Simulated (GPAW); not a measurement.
### TlCl (Fm-3m): one start, several treatments of the self-energy

Symmetry: Fm-3m, No. 225, cubic system. The conventional cell has a = 6.439 Å, b = 6.439 Å, c = 6.439 Å, α = 90.00°, β = 90.00°, γ = 90.00°. Tl has 6 Cl at 3.22 Å nearest. Nearest to Cl lie 6 Tl at 3.22 Å. Farther neighbours and most contacts between anions are not listed.

```xyz
2
Lattice="0.0000 3.2196 3.2196 3.2196 0.0000 3.2196 3.2196 3.2196 0.0000" Properties=species:S:1:pos:R:3 pbc="T T T"
Tl    0.0000    0.0000    0.0000
Cl    3.2196    3.2196    3.2196
```

```
method                                  : DFT, LDA, plane waves, PAW (and 3 further levels or steps)
program                                 : GPAW 26.7.0
settings of one run                     : cutoff 450 eV, GPAW PAW setups 1.2.1 data release, 4×4×4 k-mesh, nbands 438
cost                                    : 6 runs, 13 min in all on 4 MPI ranks of Arm Neoverse V2, shared host (the runs of this entry)
notes                                   : The cell and positions are those that the Materials Project relaxed with its own functionals (PBE, PBE+U or r2SCAN), kept fixed. This is not the form that TlCl usually takes at ambient conditions. Limits: no spin-orbit coupling. Bands and cutoff are finite, so the gap is not at the basis limit. The miss can reach some tenths of an eV and take either sign; the mesh is an error of its own. The program warns of a poor linear fit in the extrapolation of some level, so the extrapolated values are rough.
G0W0, Godby-Needs plasmon pole          : 3.519 eV
one-shot HSE06                          : 3.170 eV
G0W0, extrapolated in the cutoff        : 3.764 eV
one-shot PBE0                           : 3.923 eV
G0W0, full frequency, Hilbert transform : 3.536 eV
known limits                            : not at the basis limit; no spin-orbit coupling
```

One-shot HSE06: −0.349 eV against G0W0, Godby-Needs plasmon pole. G0W0, extrapolated in the cutoff: +0.246 eV against G0W0, Godby-Needs plasmon pole, at other bands or cutoff, so not like for like.

[Paths, hosts, dates, memory and timing lines, banners, echoed tables and standing remarks are left out of the program output.]

[Logs are printed without paths, hosts, clocks, repeated set-up lines and the standing remarks that a program may print on its own settings, such as how far it seeks lower states.]

[Runs of the session that timed out or met a known fault of the program may be left out.]

[Hosts, paths, dates, database ids (printed as entryN), source tags and the programs' standing remarks are cut or masked in the printed files.]
